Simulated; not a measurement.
# V_N (site 2) (0) in a 96-atom cell of Al3GaN4 (Pm), part 2 of 2

One charge state (0) of a vacancy in Al3GaN4 (Pm), run in a cell of 96 host atoms with 1 N taken out.

Plane-wave PAW DFT, PBEsol; relaxation and single points of a defect supercell.

So far: The starting structure; Relaxing the atoms, PBEsol.

## Step 3: Single point

Level of this step: plane-wave PAW DFT, PBEsol; single point of a neutral defect supercell on the structure relaxed with PBEsol.

The relaxed structure is kept and the sampling changed to a 2×2×2 shifted mesh. This run also reports how far each state near the gap is spread, and the spin density at the nuclei.

The sampling is now a 2×2×2 shifted mesh.

q0_M1.point/input.yaml

```yaml
crystal:
  checkpoint: "../q0_M1.relax.run"
  host: checkpoint
basis:
  ecutwfc: 420
  xc_grid: 2
hamiltonian:
  xc: pbesol
kpoints:
  mp_grid: { grid: [2, 2, 2], shift: [0.5, 0.5, 0.5] }
magnetization:
  spin_polarized: true
  initial_magnetization: 1
  spin_locking: { lock_magnetization: hard }
scf:
  occupations: { method: fermi_dirac, width: 0.01 }
  max_iter: 60
output:
  forces: true
  eigenvalues: true
  charged_corrections:
    epsilon: [4.99, 4.79, 4.8]
    static_epsilon: [9.98, 8.63, 8.67]
    defect_position: [0.312562, 0.5, 0.420097]
  eigenstates: { localisation: true }
  populations: true
  efg: {}
checkpoint:
  read: "../q0_M1.relax.run"
  write: "../q0_M1.point.run"
  compress: false
  write_wavefunctions: false
  write_every: 100000
```

Command:

```bash
$ dft run input.yaml --threads 4 --pin off --max-ram 7536MiB --backend cpu --events-out ev --progress --plain --runs-dir out
```

Numbers of over 12 decimals in the logs are rounded to 6 here.

The program printed:

```text
[...]
crystal.checkpoint: the structure is that of <dir>, a `relax` run, at its step 8: its result, under pbesol at a charge of 0 e; 95 atoms read, 0 with a starting moment; crystal.structure_sha256 for this input is
[...]
Crystal: 95 atoms, lattice volume = 1026.364 Å³
Basis set: ecut = 420 eV, 20007 PW (Γ), exchange–correlation on 144×128×150 points (8 copies of the dense FFT grid, shifted against one another)
Bands: 345, of which v1, the nominal top of the filled ones, is band 250 counted from 1 (249 counted from 0)
Symmetry: 1 space group operations
[...]
k-points: 4 of 8 (time reversal used)
[...]
Stability of the state it starts from, as read at its close in the collinear treatment: not read negative (Ritz values of 1 − χ₀K, real part plus size of imaginary part, from 1.1 to 1.5, by its mixing steps under no symmetry); [...]
Starting moments: Σ|m| = 1 μB on 95 of 95 sites; this step starts from the density that it was given
[...]
iter 1 solved again at ethr=1.27e-7 eV; its pass at ethr=3.10e-3 eV (dr2=6.32e-4 eV) is discarded
[...]
SCF iter   7: F=-81705.002710 eV  HF=-81705.002710 eV  |F-HF|=1.31e-10  |Δ(HF+E_count)|=   4.21e-9  Δρ=3.13e-7 (↑3.13e-7 ↓2.02e-7)  dr2=1.64e-9  dr2_m=2.66e-10  M=1.000 μB ∫|m|=1.076 μB  ethr=2.06e-12  ⟨swp⟩=3.0  Hψ=6424  notcnv=0
SCF 1 converged in 7 iterations: F = -81705.002710 eV  dr2 = 1.64e-9
[...]
SCF converged after 7 iterations
[...]
Magnetization: 1.0000 μB (250.0000 up, 249.0000 down)
Absolute magnetization: 1.0607 μB (∫|ρ↑−ρ↓|, with the PAW one-centre terms)
[...]
Per-site moments (μB) at R_I (Å): [(0.000429191, 0.779667), (0.00032196, 0.775913), (9.961349395234156e-5, 0.781010), [... 92 left out ...]
Free energy (F): -81705.002710 eV
[...]
Internal energy: -81705.002710 eV  (E = F + TS)
E sigma→0 (E₀):  -81705.002710 eV
Fermi energy:    10.732453 (↑ 10.850288, ↓ 9.337664) eV
[...]
--- Forces (eV/Å), atoms counted from 1 ---
  atom   1  Al     0.00240817    -0.00748380    -0.00947114
  atom   2  Al    -0.00200209    -0.00757777     0.00650595
  [... 17 atoms left out ...]
  atom  20  Ga     0.01090086     0.00440475     0.02710018
  [... 3 atoms left out ...]
  atom  24  Al    -0.01097858    -0.03232523    -0.00801725
  [... 4 atoms left out ...]
  atom  29  N     -0.00669851     0.00615743     0.00847314
  [... 1 atom left out ...]
  atom  31  N     -0.00127991     0.00017124     0.01535535
  [... 3 atoms left out ...]
  atom  35  Ga     0.00160053    -0.00200175    -0.01427121
  atom  36  N     -0.01006585     0.00030296    -0.00445409
  [... 10 atoms left out ...]
  atom  47  N      0.00900743     0.00006614    -0.01164610
  [... 17 atoms left out ...]
  atom  65  Al    -0.00699706    -0.01730460    -0.01927278
  [... 2 atoms left out ...]
  atom  68  N      0.00866408    -0.00387538    -0.00278299
  [... 8 atoms left out ...]
  atom  77  N     -0.00869302     0.00939006    -0.00431852
  [... 18 atoms left out ...]
  max |Σ_I F_I| component: 1.78e-4 eV/Å
--- PAW observables at the nuclei: V_zz in 10²¹ V/m², potentials from the cell's mean, atoms counted from 1 ---
  [... 38 lines on atoms farther from the defect left out ...]
  atom  20  Ga V_zz =    +3.302542   η = 0.4987   by run symmetry: allowed
            electrostatic potential = -4132.835488 V   contact ρ = 187042.678430 e/Å³   contact ρ_s (e/Å³): all electrons +10.075722, valence +9.963068
  [... 6 lines on atoms farther from the defect left out ...]
  atom  24  Al V_zz =    +3.746582   η = 0.1708   by run symmetry: allowed
[...]
atom  29  N  V_zz =    +0.801501   η = 0.2597   by run symmetry: allowed
[...]
atom  31  N  V_zz =    +2.281362   η = 0.1232   by run symmetry: allowed
[...]
atom  35  Ga V_zz =    -3.302125   η = 0.3025   by run symmetry: allowed
[...]
atom  36  N  V_zz =    +2.368792   η = 0.0723   by run symmetry: allowed
[...]
atom  47  N  V_zz =    +2.327764   η = 0.2814   by run symmetry: allowed
[...]
atom  65  Al V_zz =    +4.647516   η = 0.2283   by run symmetry: allowed
[...]
atom  68  N  V_zz =    +2.212560   η = 0.2881   by run symmetry: allowed
[...]
atom  77  N  V_zz =    +1.081400   η = 0.3012   by run symmetry: allowed
[...]
--- Band table (eV; the first three rows and the last of 8) ---
[...]
[... further k-points left out ...]
--- Löwdin populations: 95 sites ---
  site symbol       q [e]    m [muB]
     0     Al      1.9180     0.0026
     1     Al      1.9105     0.0022
  [... 17 atoms left out ...]
    19     Ga     12.5899     0.2532
  [... 3 atoms left out ...]
    23     Al      2.0898     0.0750
  [... 4 atoms left out ...]
    28      N      5.9944     0.0070
  [... 1 atom left out ...]
    30      N      5.9319     0.0173
  [... 3 atoms left out ...]
    34     Ga     12.5730     0.1767
    35      N      5.9169    -0.0016
  [... 10 atoms left out ...]
    46      N      5.9267     0.0102
  [... 17 atoms left out ...]
    64     Al      2.0534     0.0751
  [... 2 atoms left out ...]
    67      N      5.9251    -0.0005
  [... 8 atoms left out ...]
    76      N      5.9908     0.0026
  [... 18 atoms left out ...]
  spilling = 0.005521 (of n_electrons = 499.000000)
```

Run time: 6.3 min. Hardware: 4 threads of Arm Neoverse V1, shared host; peak memory 6.5 GiB.

Under PBEsol at a 2×2×2 shifted mesh the largest force component on this structure is 0.03 eV/Å.

States next to the filling edge at the first k-point, on the run's own zero (eigenstates.tsv). The participation number counts the atoms that a state is spread over, of 95; bands count from 0.

| spin | band | energy (eV) | occupation | participation | largest share on | share |
| --- | --- | --- | --- | --- | --- | --- |
| down | 243 | 7.182 | 1.00 | 51.9 | N23 | 0.04 |
| down | 244 | 7.234 | 1.00 | 40.8 | N30 | 0.06 |
| down | 245 | 7.263 | 1.00 | 50.6 | N5 | 0.04 |
| down | 246 | 7.409 | 1.00 | 48.4 | N78 | 0.05 |
| down | 247 | 7.417 | 1.00 | 55.0 | N54 | 0.03 |
| down | 248 | 7.706 | 1.00 | 19.3 | Ga35 | 0.11 |
| down | 249 | 10.965 | 0.00 | 11.2 | Ga20 | 0.21 |
| down | 250 | 11.334 | 0.00 | 14.7 | Al65 | 0.16 |
| down | 251 | 11.579 | 0.00 | 14.4 | Al24 | 0.19 |
| down | 252 | 12.111 | 0.00 | 79.3 | Ga20 | 0.03 |
| down | 253 | 12.344 | 0.00 | 86.6 | Al57 | 0.02 |
| up | 244 | 7.224 | 1.00 | 40.8 | N30 | 0.06 |
| up | 245 | 7.253 | 1.00 | 50.7 | N5 | 0.04 |
| up | 246 | 7.400 | 1.00 | 48.3 | N78 | 0.05 |
| up | 247 | 7.408 | 1.00 | 54.2 | N86 | 0.03 |
| up | 248 | 7.546 | 1.00 | 24.7 | Ga35 | 0.09 |
| up | 249 | 10.492 | 1.00 | 10.8 | Ga20 | 0.21 |
| up | 250 | 11.227 | 0.00 | 14.0 | Al65 | 0.16 |
| up | 251 | 11.436 | 0.00 | 13.8 | Al24 | 0.19 |
| up | 252 | 12.084 | 0.00 | 81.3 | N62 | 0.02 |
| up | 253 | 12.318 | 0.00 | 86.6 | Ga35 | 0.02 |
| up | 254 | 12.662 | 0.00 | 86.5 | Ga43 | 0.02 |

Under PBEsol at the first k-point of a 2×2×2 shifted mesh, the highest filled state is spin up, spread over 11 of 95 atoms, and the lowest empty one, 0.47 eV above it, is spin down, spread over 11 of 95 atoms.

Valence electrons by atom (Löwdin), nearest atoms first, with the excess over far atoms of the same element, which can also hold differences between inequivalent host sites (the log counts sites from 0):

| atom | distance from the centre (Å) | electrons | excess |
| --- | --- | --- | --- |
| Ga35 | 1.79 | 12.573 | 0.292 |
| Al24 | 1.83 | 2.090 | 0.174 |
| Ga20 | 1.84 | 12.590 | 0.309 |
| Al65 | 1.92 | 2.053 | 0.137 |
| N68 | 3.01 | 5.925 | 0.001 |
| N47 | 3.03 | 5.927 | 0.002 |
| N77 | 3.04 | 5.991 | 0.067 |
| N31 | 3.06 | 5.932 | 0.008 |

The largest moments in the atoms' spheres: N7 0.06, N38 0.06, Ga20 0.05, N21 0.04, Ga35 0.04, N84 0.02 μB.

Contact couplings A = (2/3) μ0 ge μB gN μN ρs / (2S h), for each element's most abundant magnetic isotope:

| atom | isotope | distance from the centre (Å) | contact spin density (e/Å³) | A (MHz) |
| --- | --- | --- | --- | --- |
| Ga20 | 69Ga | 1.84 | 10.1 | 1606.3 |
| Ga35 | 69Ga | 1.79 | 7.02 | 1119.3 |
| Ga4 | 69Ga | 4.83 | 0.938 | 149.6 |
| Ga83 | 69Ga | 4.81 | 0.446 | 71.1 |
| Al65 | 27Al | 1.92 | 0.347 | 59.9 |
| Ga27 | 69Ga | 4.79 | 0.305 | 48.6 |
| Ga43 | 69Ga | 4.78 | 0.246 | 39.2 |
| N7 | 14N | 3.17 | 0.674 | 32.3 |
| N38 | 14N | 3.17 | 0.668 | 32.0 |
| N21 | 14N | 3.22 | 0.386 | 18.5 |

From the caveats of place-levels on the PBEsol run of this state at a 2×2×2 shifted mesh, each cut to its opening words:

- charge 0 (1 μB): its displacements don't fall off away from the defect: farther atoms stand 0.011 Å off the host's places

## Step 4: Summary of results

```
charge                                                                 : 0
total moment                                                           : 1.00 μB, locked in the input
energy gained in the first finished relaxation of this state as set up : 2.78 eV, from the randomly displaced start
largest displacement from the ideal sites                              : 0.17 Å
atoms nearest to the centre                                            : Ga 1.79, Al 1.83, Ga 1.84, Al 1.92, N 3.01, N 3.03, N 3.04, N 3.06, N 3.09 Å
highest filled state at the first k-point                              : spin up, spread over 11 of 95 atoms
lowest empty state at the first k-point                                : 0.47 eV above it, spin down, spread over 11 of 95 atoms
largest contact hyperfine coupling                                     : 1606 MHz (69Ga, Ga20)
```

In words: At charge 0 the cell relaxes by 2.78 eV from its start (a figure that depends in part on that start) in its first finished relaxation; after the last one (PBEsol) atoms stand up to 0.17 Å from the ideal sites; at the first k-point the highest filled state is spread over 11 of 95 atoms and the lowest empty one lies 0.47 eV above it. place-levels (PBEsol) holds charge 0 at 1 μB, and puts (+1/0) at 2.95 eV above the valence top, with a gap of 3.48 eV. The energy fell by 2.776 eV from the randomly displaced start; against the sites as typed, Ga35 ends farthest off, by 0.17 Å, once the mean shift is taken out. What this leaves open: PBEsol makes the gap too small and tends to spread out bound carriers.

[Logs are printed without paths, hosts, clocks, repeated set-up lines and the standing remarks that a program may print on its own settings, such as how far it seeks lower states.]

[Hosts, paths, dates, database ids (printed as entryN), source tags and the programs' standing remarks are cut or masked in the printed files.]

[A defect's name tells the site on which it was built; relaxed atoms can leave that site.]

[For some hosts the program warned that the k-mesh of the response run may be too coarse for force constants and the static dielectric constant; such warnings are not shown here.]
